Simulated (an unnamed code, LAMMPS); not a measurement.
# An extra electron or hole in amorphous 61SiO2-39B2O3 (mol %) (106 atoms)

Aim: add and remove one electron in amorphous 61SiO2-39B2O3 (mol %) (106 atoms), with atoms held and relaxed, and read trapping energy and localisation.

Calculated with the unnamed code; Kohn-Sham DFT, PBE, PAW (set soft_2), plane waves.

### Step 1. Starting point

The cell holds 106 atoms: 17 Si, 22 B and 67 O. Its edges and angles: a = 11.360 Å, b = 11.360 Å, c = 11.360 Å, α = 90.0°, β = 90.0°, γ = 90.0°. 106 atoms (17 Si, 22 B, 67 O) placed at random at 2.02 g/cm³, melted at 4000 K for 10 ps at fixed volume with the Buckingham and Coulomb pair potential of Guillot and Sator (Geochim. Cosmochim. Acta 71, 1249 (2007)) with the boron terms of Wang et al. (J. Non-Cryst. Solids 498, 294 (2018)). Quenched from 4000 K to 300 K at 100 K/ps and fixed volume, held 5 ps, then minimised at fixed cell.

Limits known from the start: The quench rate of 100 K/ps is many orders above laboratory rates, so the cell is likely richer in defects and strain than a real sample. The network of bonds at the start is that of the classical potential that made the cell, and needn't be the one that DFT or experiment would give. Sampling is at Γ alone, for a cell whose shortest periodic width is 11 Å.

### Step 2. Single point at the start

The forces at the start show how far the geometry lies from a minimum of this functional.

input.yaml

```yaml
crystal:
  lattice:
    - [11.3595, 0.0, 0.0]
    - [0.0, 11.3595, 0.0]
    - [0.0, 0.0, 11.3595]
  atoms:
    - { symbol: Si, position: [0.97237, 0.11568, 0.09882] }
    - { symbol: Si, position: [0.88435, 0.6238, 0.15107] }
    - { symbol: Si, position: [0.17872, 0.41738, 0.34398] }
    - { symbol: Si, position: [0.98976, 0.8549, 0.22319] }
    - { symbol: Si, position: [0.16192, 0.56756, 0.876] }
    - { symbol: Si, position: [0.79397, 0.30317, 0.42676] }
    - { symbol: Si, position: [0.34632, 0.42191, 0.71303] }
    - { symbol: Si, position: [0.48782, 0.04989, 0.95258] }
    - { symbol: Si, position: [0.80354, 0.31078, 0.68736] }
    - { symbol: Si, position: [0.59326, 0.60388, 0.50058] }
    - { symbol: Si, position: [0.92836, 0.56141, 0.63463] }
    - { symbol: Si, position: [0.85525, 0.89642, 0.4583] }
    - { symbol: Si, position: [0.36752, 0.13959, 0.73146] }
    - { symbol: Si, position: [0.43002, 0.22188, 0.1606] }
    - { symbol: Si, position: [0.61785, 0.4903, 0.75248] }
    - { symbol: Si, position: [0.20674, 0.82959, 0.40424] }
    - { symbol: Si, position: [0.66684, 0.99921, 0.33772] }
    - { symbol: B, position: [0.75091, 0.67128, 0.78079] }
    - { symbol: B, position: [0.17583, 0.27798, 0.1502] }
    - { symbol: B, position: [0.30727, 0.99359, 0.54774] }
    - { symbol: B, position: [0.95512, 0.45788, 0.95978] }
    - { symbol: B, position: [0.11841, 0.60601, 0.5048] }
    - { symbol: B, position: [0.91541, 0.22638, 0.889] }
    - { symbol: B, position: [0.38816, 0.46356, 0.46013] }
    - { symbol: B, position: [0.31388, 0.72051, 0.80252] }
    - { symbol: B, position: [0.59993, 0.06867, 0.7436] }
    - { symbol: B, position: [0.30535, 0.57494, 0.08852] }
    - { symbol: B, position: [0.48204, 0.78548, 0.96081] }
    - { symbol: B, position: [0.38625, 0.72442, 0.25798] }
    - { symbol: B, position: [0.75379, 0.16997, 0.22051] }
    - { symbol: B, position: [0.61508, 0.74103, 0.32113] }
    - { symbol: B, position: [0.50975, 0.44736, 0.09668] }
    - { symbol: B, position: [0.41904, 0.77812, 0.59428] }
    - { symbol: B, position: [0.71086, 0.86946, 0.66384] }
    - { symbol: B, position: [0.83578, 0.55303, 0.39963] }
    - { symbol: B, position: [0.44748, 0.11277, 0.39318] }
    - { symbol: B, position: [0.07864, 0.99617, 0.5097] }
    - { symbol: B, position: [0.04757, 0.22875, 0.44239] }
    - { symbol: B, position: [0.64489, 0.63774, 0.06716] }
    - { symbol: O, position: [0.17033, 0.71441, 0.48151] }
    - { symbol: O, position: [0.98168, 0.92292, 0.52176] }
    - { symbol: O, position: [0.68212, 0.58708, 0.83837] }
    - { symbol: O, position: [0.06993, 0.5776, 0.61384] }
    - { symbol: O, position: [0.91763, 0.51822, 0.05934] }
    - { symbol: O, position: [0.47708, 0.46812, 0.75671] }
    - { symbol: O, position: [0.32135, 0.66282, 0.17369] }
    - { symbol: O, position: [0.50321, 0.50351, 0.45163] }
    - { symbol: O, position: [0.0612, 0.11467, 0.48518] }
    - { symbol: O, position: [0.8784, 0.58019, 0.2879] }
    - { symbol: O, position: [0.39767, 0.49432, 0.07624] }
    - { symbol: O, position: [0.97444, 0.73664, 0.14395] }
    - { symbol: O, position: [0.51789, 0.33091, 0.13123] }
    - { symbol: O, position: [0.35441, 0.07646, 0.46344] }
    - { symbol: O, position: [0.72857, 0.2436, 0.31502] }
    - { symbol: O, position: [0.48386, 0.90757, 0.96296] }
    - { symbol: O, position: [0.86956, 0.21943, 0.77541] }
    - { symbol: O, position: [0.92751, 0.34001, 0.93702] }
    - { symbol: O, position: [0.60595, 0.52204, 0.08336] }
    - { symbol: O, position: [0.11274, 0.85664, 0.29903] }
    - { symbol: O, position: [0.33845, 0.27905, 0.72282] }
    - { symbol: O, position: [0.36173, 0.72532, 0.68955] }
    - { symbol: O, position: [0.28268, 0.05159, 0.6579] }
    - { symbol: O, position: [0.77754, 0.44558, 0.41733] }
    - { symbol: O, position: [0.50793, 0.70875, 0.26884] }
    - { symbol: O, position: [0.33774, 0.45652, 0.57222] }
    - { symbol: O, position: [0.70237, 0.77918, 0.74732] }
    - { symbol: O, position: [0.85939, 0.63811, 0.7342] }
    - { symbol: O, position: [0.60085, 0.08209, 0.86634] }
    - { symbol: O, position: [0.15032, 0.38423, 0.20723] }
    - { symbol: O, position: [0.89032, 0.42334, 0.6555] }
    - { symbol: O, position: [0.1912, 0.94532, 0.49465] }
    - { symbol: O, position: [0.19571, 0.69734, 0.82321] }
    - { symbol: O, position: [0.39212, 0.73, 0.89729] }
    - { symbol: O, position: [0.64728, 0.55173, 0.6227] }
    - { symbol: O, position: [0.75302, 0.6711, 0.1137] }
    - { symbol: O, position: [0.50901, 0.71692, 0.53822] }
    - { symbol: O, position: [0.31883, 0.44612, 0.36106] }
    - { symbol: O, position: [0.78914, 0.01744, 0.41282] }
    [... 22 atom lines left out ...]
    - { symbol: O, position: [0.47278, 0.11216, 0.07913] }
    - { symbol: O, position: [0.64737, 0.85859, 0.32164] }
    - { symbol: O, position: [0.38311, 0.89079, 0.56254] }
    - { symbol: O, position: [0.85861, 0.18057, 0.15929] }
    - { symbol: O, position: [0.37795, 0.09522, 0.86859] }
    - { symbol: O, position: [0.66585, 0.98069, 0.68932] }
kpoints:
  mp_grid: { grid: [1, 1, 1] }
hamiltonian:
  xc: pbe
scf:
  occupations: { method: fixed }
output:
  forces: true
```

Command:

```
$ dft run input.yaml --threads 4 --pin off --max-ram 8192MiB --backend cpu --events-out ev --progress --plain --runs-dir out
```

Numbers of over 12 decimals in the logs are rounded to 6 here.

What it wrote:

```text
[...]
Pseudopotentials: kind: paw
Pseudopotential: Si, paw, valence charge 4, recommended cutoff 420 eV (normal), Si.paw
Pseudopotential: B, paw, valence charge 3, recommended cutoff 420 eV (normal), B.paw
Pseudopotential: O, paw, valence charge 6, recommended cutoff 420 eV (normal), O.paw
[... 5 lines on functional and potentials left out ...]
Crystal: 106 atoms, lattice volume = 1465.810 Å³
Basis set: ecut = 420 eV, 28545 PW (Γ), exchange–correlation on 160×160×160 points (8 copies of the dense FFT grid, shifted against one another)
Bands: 374, of which v1, the nominal top of the filled ones, is band 268 counted from 1 (267 counted from 0)
Symmetry: 1 space group operations
Space group: P1 (ITA 1), of the structure as read, at distance tolerance 1.1e-4 Å
k-points: 1
[... 7 lines on functional and potentials left out ...]
Initial density: superposition of atomic densities (neutral atoms: chi_scale 0, normalization atom), corrected by the library's trained network
Initial wavefunctions: pseudopotential atomic-orbital guess
[...]
SCF iter   1: F=—  HF=-52350.587674 eV  |F-HF|=—  |Δ(HF+E_count)|=         —  Δρ=3.00e-3  dr2=1.61e-1  ethr=1.77e-3  ⟨swp⟩=7.0  Hψ=1388  notcnv=0  defer=104
preconditioner: auto → Resta (q_TF=auto, 2.307 Å⁻¹)  ε∞=2.9  [insulator: Δε(μ)=4.509 eV  Ē_g=16.438 eV  n_scr=304 (ndim 8)  ℏωp=22.5 eV  f_vac=0.245  ε∞_Penn≈2.9  vacuum switching on, ρ_ref=2.0e-2 e/Å³]
SCF iter   2: F=—  HF=-52350.543367 eV  |F-HF|=—  |Δ(HF+E_count)|=   4.43e-2  Δρ=1.46e-3  dr2=2.84e-2  ethr=3.00e-5  ⟨swp⟩=3.0  Hψ=504  notcnv=0  defer=104
SCF iter   3: F=—  HF=-52350.545406 eV  |F-HF|=—  |Δ(HF+E_count)|=   2.04e-3  Δρ=6.45e-4  dr2=6.22e-3  ethr=5.29e-6  ⟨swp⟩=3.0  Hψ=491  notcnv=0  defer=80
automatic band count: iteration 3 solves 350 bands in place of 374: the levels show a gap, and the empty bands left out lie too high to hold charge; the band table lists the bands solved (type scf.n_extra_bands for more)
SCF iter   4: F=—  HF=-52350.545092 eV  |F-HF|=—  |Δ(HF+E_count)|=   3.14e-4  Δρ=1.78e-4  dr2=3.80e-4  ethr=1.16e-6  ⟨swp⟩=2.0  Hψ=490  notcnv=0  defer=80
SCF iter   5: F=—  HF=-52350.545174 eV  |F-HF|=—  |Δ(HF+E_count)|=   8.21e-5  Δρ=7.51e-5  dr2=5.46e-5  ethr=7.09e-8  ⟨swp⟩=2.0  Hψ=479  notcnv=0  defer=80
SCF iter   6: F=—  HF=-52350.543480 eV  |F-HF|=—  |Δ(HF+E_count)|=   1.69e-3  Δρ=2.03e-5  dr2=3.84e-6  ethr=1.02e-8  ⟨swp⟩=2.0  Hψ=601  notcnv=0  defer=80
SCF iter   7: F=—  HF=-52350.543482 eV  |F-HF|=—  |Δ(HF+E_count)|=   2.13e-6  Δρ=5.99e-6  dr2=3.79e-7  ethr=7.17e-10  ⟨swp⟩=2.0  Hψ=529  notcnv=0  defer=80
SCF iter   8: F=-52350.543483 eV  HF=-52350.543483 eV  |F-HF|=1.79e-8  |Δ(HF+E_count)|=   1.54e-7  Δρ=2.39e-6  dr2=6.02e-8  ethr=1.87e-11  ⟨swp⟩=5.0  Hψ=1092  notcnv=0
SCF 1 converged in 8 iterations: F = -52350.543483 eV  dr2 = 6.02e-8
[...]
SCF converged after 8 iterations
Free energy (F): -52350.543483 eV
Harris-Foulkes:  -52350.543483 eV  (|F-HF|=1.79e-8)
Internal energy: -52350.543483 eV  (E = F + TS)
E sigma→0 (E₀):  -52350.543483 eV
Fermi energy:    1.402953 eV
--- Per-component energies (eV) ---
[...]
Σ components = -52350.543483   (vs F -52350.543483, Δ=0.00e0)
--- Forces (eV/Å), atoms counted from 1 ---
  atom   1  Si    -0.39691039     0.87540162     0.82475195
  atom   2  Si    -0.77074026    -0.51710957     0.51486270
  atom   3  Si    -0.08522183    -0.39929047     1.19987661
  atom   4  Si    -0.18180913     0.21064258     1.52392854
[...]
atom 106  O      0.43735299    -0.19691223    -0.38472534
  max |Σ_I F_I| component: 5.92e-5 eV/Å
```

The job ended after 13 s (4 threads of Intel Xeon 6975P-C (Granite Rapids), shared host; peak memory 1.8 GiB).

The column dr2 measures how far the density is from self-consistency, as an energy; F and HF (Harris–Foulkes) agree once it is small.

The r.m.s. force at the start is 0.76 eV/Å.

### Step 3. Relaxation

With the cell held, the atoms are moved downhill towards a nearby minimum.

input.yaml

```yaml
crystal:
  lattice:
    - [11.3595, 0.0, 0.0]
    - [0.0, 11.3595, 0.0]
    - [0.0, 0.0, 11.3595]
  atoms:
    [... the 106 atom lines of step 2 ...]
kpoints:
  mp_grid: { grid: [1, 1, 1] }
hamiltonian:
  xc: pbe
scf:
  occupations: { method: fixed }
output:
  forces: true
relax:
  f_tol: 0.05
  max_steps: 120
```

What it wrote:

```text
[...]
Crystal: 106 atoms, lattice volume = 1465.810 Å³
Basis set: ecut = 420 eV, 28545 PW (Γ), exchange–correlation on 160×160×160 points (8 copies of the dense FFT grid, shifted against one another)
Bands: 374, of which v1, the nominal top of the filled ones, is band 268 counted from 1 (267 counted from 0)
Symmetry: 1 space group operations
[...]
k-points: 1
[...]
SCF iter   1: F=—  HF=-52350.587674 eV  |F-HF|=—  |Δ(HF+E_count)|=         —  Δρ=3.00e-3  dr2=1.61e-1  ethr=1.77e-3  ⟨swp⟩=7.0  Hψ=1388  notcnv=0  defer=104
[...]
SCF iter   6: F=-52350.543481 eV  HF=-52350.543480 eV  |F-HF|=9.30e-7  |Δ(HF+E_count)|=   1.31e-6  Δρ=1.99e-5  dr2=3.82e-6  ethr=1.02e-8  ⟨swp⟩=3.0  Hψ=1161  notcnv=0
SCF 1 converged in 6 iterations: F = -52350.543481 eV  dr2 = 3.82e-6
[...]
relax step   1: F+E_penalty+E_count = -52350.54348129 eV  Δ(F+E_penalty+E_count) = +0.000e0 eV  max|allowed force component| = 3.022e0 eV/Å  Δτ_max = 0.0000 Å  (6 SCF iters, dr2 threshold 6.25e-5 eV, accepted)
[... from here on, the SCF cycles and remarks between the steps are left out ...]
relax step   2: F+E_penalty+E_count = -52353.87070683 eV  Δ(F+E_penalty+E_count) = -3.327e0 eV  max|allowed force component| = 1.830e0 eV/Å  Δτ_max = 0.1946 Å  (7 SCF iters, dr2 threshold 1.00e-4 eV, accepted)
relax step   3: F+E_penalty+E_count = -52355.33244094 eV  Δ(F+E_penalty+E_count) = -1.462e0 eV  max|allowed force component| = 7.596e-1 eV/Å  Δτ_max = 0.1492 Å  (6 SCF iters, dr2 threshold 1.00e-4 eV, accepted)
relax step   4: F+E_penalty+E_count = -52356.16237923 eV  Δ(F+E_penalty+E_count) = -8.299e-1 eV  max|allowed force component| = 8.424e-1 eV/Å  Δτ_max = 0.2000 Å  (7 SCF iters, dr2 threshold 9.94e-5 eV, accepted)
relax step   5: F+E_penalty+E_count = -52356.51543636 eV  Δ(F+E_penalty+E_count) = -3.531e-1 eV  max|allowed force component| = 3.844e-1 eV/Å  Δτ_max = 0.2000 Å  (6 SCF iters, dr2 threshold 1.00e-4 eV, accepted)
relax step   6: F+E_penalty+E_count = -52356.77310029 eV  Δ(F+E_penalty+E_count) = -2.577e-1 eV  max|allowed force component| = 3.464e-1 eV/Å  Δτ_max = 0.2000 Å  (6 SCF iters, dr2 threshold 3.08e-5 eV, accepted)
relax step   7: F+E_penalty+E_count = -52357.00010788 eV  Δ(F+E_penalty+E_count) = -2.270e-1 eV  max|allowed force component| = 3.587e-1 eV/Å  Δτ_max = 0.2000 Å  (7 SCF iters, dr2 threshold 2.50e-5 eV, accepted)
relax step   8: F+E_penalty+E_count = -52357.23873999 eV  Δ(F+E_penalty+E_count) = -2.386e-1 eV  max|allowed force component| = 1.740e-1 eV/Å  Δτ_max = 0.2000 Å  (6 SCF iters, dr2 threshold 1.00e-4 eV, accepted)
relax step   9: F+E_penalty+E_count = -52357.38573801 eV  Δ(F+E_penalty+E_count) = -1.470e-1 eV  max|allowed force component| = 1.870e-1 eV/Å  Δτ_max = 0.2000 Å  (7 SCF iters, dr2 threshold 7.13e-6 eV, accepted)
relax step  10: F+E_penalty+E_count = -52357.48813825 eV  Δ(F+E_penalty+E_count) = -1.024e-1 eV  max|allowed force component| = 2.930e-1 eV/Å  Δτ_max = 0.2000 Å  (7 SCF iters, dr2 threshold 8.23e-6 eV, accepted)
relax step  11: F+E_penalty+E_count = -52357.48757268 eV  Δ(F+E_penalty+E_count) = +5.656e-4 eV  max|allowed force component| = 6.185e-1 eV/Å  Δτ_max = 0.1918 Å  (6 SCF iters, dr2 threshold 8.58e-5 eV, rejected (line search))
relax step  12: F+E_penalty+E_count = -52357.55657239 eV  Δ(F+E_penalty+E_count) = -6.843e-2 eV  max|allowed force component| = 2.149e-1 eV/Å  Δτ_max = 0.0959 Å  (9 SCF iters, accepted)
relax step  13: F+E_penalty+E_count = -52357.62494013 eV  Δ(F+E_penalty+E_count) = -6.837e-2 eV  max|allowed force component| = 2.106e-1 eV/Å  Δτ_max = 0.0971 Å  (6 SCF iters, dr2 threshold 2.49e-5 eV, accepted)
relax step  14: F+E_penalty+E_count = -52357.70598325 eV  Δ(F+E_penalty+E_count) = -8.104e-2 eV  max|allowed force component| = 3.009e-1 eV/Å  Δτ_max = 0.1500 Å  (6 SCF iters, dr2 threshold 2.39e-5 eV, accepted)
relax step  15: F+E_penalty+E_count = -52357.81913379 eV  Δ(F+E_penalty+E_count) = -1.132e-1 eV  max|allowed force component| = 2.147e-1 eV/Å  Δτ_max = 0.2000 Å  (6 SCF iters, dr2 threshold 8.70e-5 eV, accepted)
relax step  16: F+E_penalty+E_count = -52357.95626698 eV  Δ(F+E_penalty+E_count) = -1.371e-1 eV  max|allowed force component| = 2.120e-1 eV/Å  Δτ_max = 0.2000 Å  (7 SCF iters, dr2 threshold 2.34e-5 eV, accepted)
relax step  17: F+E_penalty+E_count = -52357.91276639 eV  Δ(F+E_penalty+E_count) = +4.350e-2 eV  max|allowed force component| = 7.331e-1 eV/Å  Δτ_max = 0.1801 Å  (7 SCF iters, dr2 threshold 2.29e-5 eV, rejected (line search))
relax step  18: F+E_penalty+E_count = -52358.00576937 eV  Δ(F+E_penalty+E_count) = -4.950e-2 eV  max|allowed force component| = 1.537e-1 eV/Å  Δτ_max = 0.0900 Å  (9 SCF iters, accepted)
relax step  19: F+E_penalty+E_count = -52358.04561073 eV  Δ(F+E_penalty+E_count) = -3.984e-2 eV  max|allowed force component| = 1.047e-1 eV/Å  Δτ_max = 0.0986 Å  (6 SCF iters, dr2 threshold 1.24e-5 eV, accepted)
relax step  20: F+E_penalty+E_count = -52358.08298494 eV  Δ(F+E_penalty+E_count) = -3.737e-2 eV  max|allowed force component| = 1.216e-1 eV/Å  Δτ_max = 0.1500 Å  (7 SCF iters, dr2 threshold 5.08e-6 eV, accepted)
relax step  21: F+E_penalty+E_count = -52358.12505048 eV  Δ(F+E_penalty+E_count) = -4.207e-2 eV  max|allowed force component| = 9.884e-2 eV/Å  Δτ_max = 0.2000 Å  (7 SCF iters, dr2 threshold 6.85e-6 eV, accepted)
relax step  22: F+E_penalty+E_count = -52358.15711328 eV  Δ(F+E_penalty+E_count) = -3.206e-2 eV  max|allowed force component| = 1.302e-1 eV/Å  Δτ_max = 0.2000 Å  (7 SCF iters, dr2 threshold 6.46e-6 eV, accepted)
relax step  23: F+E_penalty+E_count = -52358.15851501 eV  Δ(F+E_penalty+E_count) = -1.402e-3 eV  max|allowed force component| = 2.716e-1 eV/Å  Δτ_max = 0.1388 Å  (7 SCF iters, dr2 threshold 1.12e-5 eV, accepted)
relax step  24: F+E_penalty+E_count = -52358.17190450 eV  Δ(F+E_penalty+E_count) = -1.339e-2 eV  max|allowed force component| = 1.567e-1 eV/Å  Δτ_max = 0.1957 Å  (6 SCF iters, dr2 threshold 7.37e-5 eV, accepted)
relax step  25: F+E_penalty+E_count = -52358.17908471 eV  Δ(F+E_penalty+E_count) = -7.180e-3 eV  max|allowed force component| = 4.129e-2 eV/Å  Δτ_max = 0.0743 Å  (6 SCF iters, dr2 threshold 8.18e-6 eV, accepted)
relax step  26: F+E_penalty+E_count = -52358.17908591 eV  Δ(F+E_penalty+E_count) = -1.205e-6 eV  max|allowed force component| = 4.118e-2 eV/Å  Δτ_max = 0.0000 Å  (4 SCF iters, accepted)
relax step  27: F+E_penalty+E_count = -52358.18080554 eV  Δ(F+E_penalty+E_count) = -1.720e-3 eV  max|allowed force component| = 1.063e-1 eV/Å  Δτ_max = 0.0902 Å  (8 SCF iters, accepted)
relax step  28: F+E_penalty+E_count = -52358.18066696 eV  Δ(F+E_penalty+E_count) = +1.386e-4 eV  max|allowed force component| = 1.694e-1 eV/Å  Δτ_max = 0.0573 Å  (5 SCF iters, dr2 threshold 1.12e-5 eV, rejected (line search))
relax step  29: F+E_penalty+E_count = -52358.18478883 eV  Δ(F+E_penalty+E_count) = -3.983e-3 eV  max|allowed force component| = 5.511e-2 eV/Å  Δτ_max = 0.0282 Å  (7 SCF iters, accepted)
relax step  30: F+E_penalty+E_count = -52358.18941020 eV  Δ(F+E_penalty+E_count) = -4.621e-3 eV  max|allowed force component| = 4.537e-2 eV/Å  Δτ_max = 0.1000 Å  (8 SCF iters, accepted)
relax step  31: F+E_penalty+E_count = -52358.19185552 eV  Δ(F+E_penalty+E_count) = -2.445e-3 eV  max|allowed force component| = 6.385e-2 eV/Å  Δτ_max = 0.0826 Å  (8 SCF iters, accepted)
relax step  32: F+E_penalty+E_count = -52358.16896384 eV  Δ(F+E_penalty+E_count) = +2.289e-2 eV  max|allowed force component| = 5.199e-1 eV/Å  Δτ_max = 0.1379 Å  (7 SCF iters, dr2 threshold 2.76e-6 eV, rejected (line search))
relax step  33: F+E_penalty+E_count = -52358.19546114 eV  Δ(F+E_penalty+E_count) = -3.606e-3 eV  max|allowed force component| = 3.312e-2 eV/Å  Δτ_max = 0.0690 Å  (8 SCF iters, accepted)
SCF converged after 8 iterations
Free energy (F): -52358.195461 eV
[...]
Internal energy: -52358.195461 eV  (E = F + TS)
E sigma→0 (E₀):  -52358.195461 eV
Fermi energy:    0.579745 eV
[...]
--- Forces (eV/Å), atoms counted from 1 ---
  atom   1  Si    -0.00436681    -0.00196802     0.00195821
  atom   2  Si     0.00542282     0.00743335    -0.00382473
  atom   3  Si     0.00377176     0.00165337     0.00417181
  atom   4  Si    -0.00236694    -0.00486618    -0.00142253
  atom   5  Si    -0.00639862     0.00190644     0.01454817
  atom   6  Si    -0.01143807     0.00463591     0.01728845
  atom   7  Si     0.00247377    -0.00542161    -0.00718243
  atom   8  Si     0.00497174    -0.00073552     0.00636202
  atom   9  Si     0.00645361    -0.00215266    -0.00109287
  atom  10  Si    -0.00162078    -0.00095246     0.01081322
  atom  11  Si    -0.00247481    -0.00829844    -0.00455592
  atom  12  Si     0.00055128    -0.00073308     0.00072456
  atom  13  Si    -0.00783545     0.00741746    -0.02414024
  atom  14  Si     0.00066908    -0.01180153     0.00626915
[...]
atom 105  O      0.00088307     0.00039439     0.00766193
  atom 106  O      0.00106580     0.00497597    -0.00111938
  max |Σ_I F_I| component: 4.41e-5 eV/Å
--- Relaxed structure (33 steps of the walk, 29 accepted, 0 SCFs on fresh bases) ---
  F+E_penalty+E_count = -52358.19546114 eV   max|allowed force component| = 3.312e-2 eV/Å
  atoms:
    - { symbol: Si, position: [0.960087, 0.136099, 0.095779] }
    - { symbol: Si, position: [0.845944, 0.639531, 0.125432] }
    - { symbol: Si, position: [0.182509, 0.412070, 0.362232] }
    - { symbol: Si, position: [0.968637, 0.870855, 0.205625] }
[...]
- { symbol: O, position: [0.725082, 0.992330, 0.708051] }
```

Elapsed: 3.3 min, on 4 threads; peak memory 1.8 GiB.

The relaxation converged after 33 steps, 7.65 eV below its start, with a largest force component of 0.033 eV/Å.

[end of part 1 of 4]

[Logs are printed without paths, hosts, clocks, repeated set-up lines and the standing remarks that a program may print on its own settings, such as how far it seeks lower states.]

[Hosts, paths, dates, database ids (printed as entryN), source tags and the programs' standing remarks are cut or masked in the printed files.]
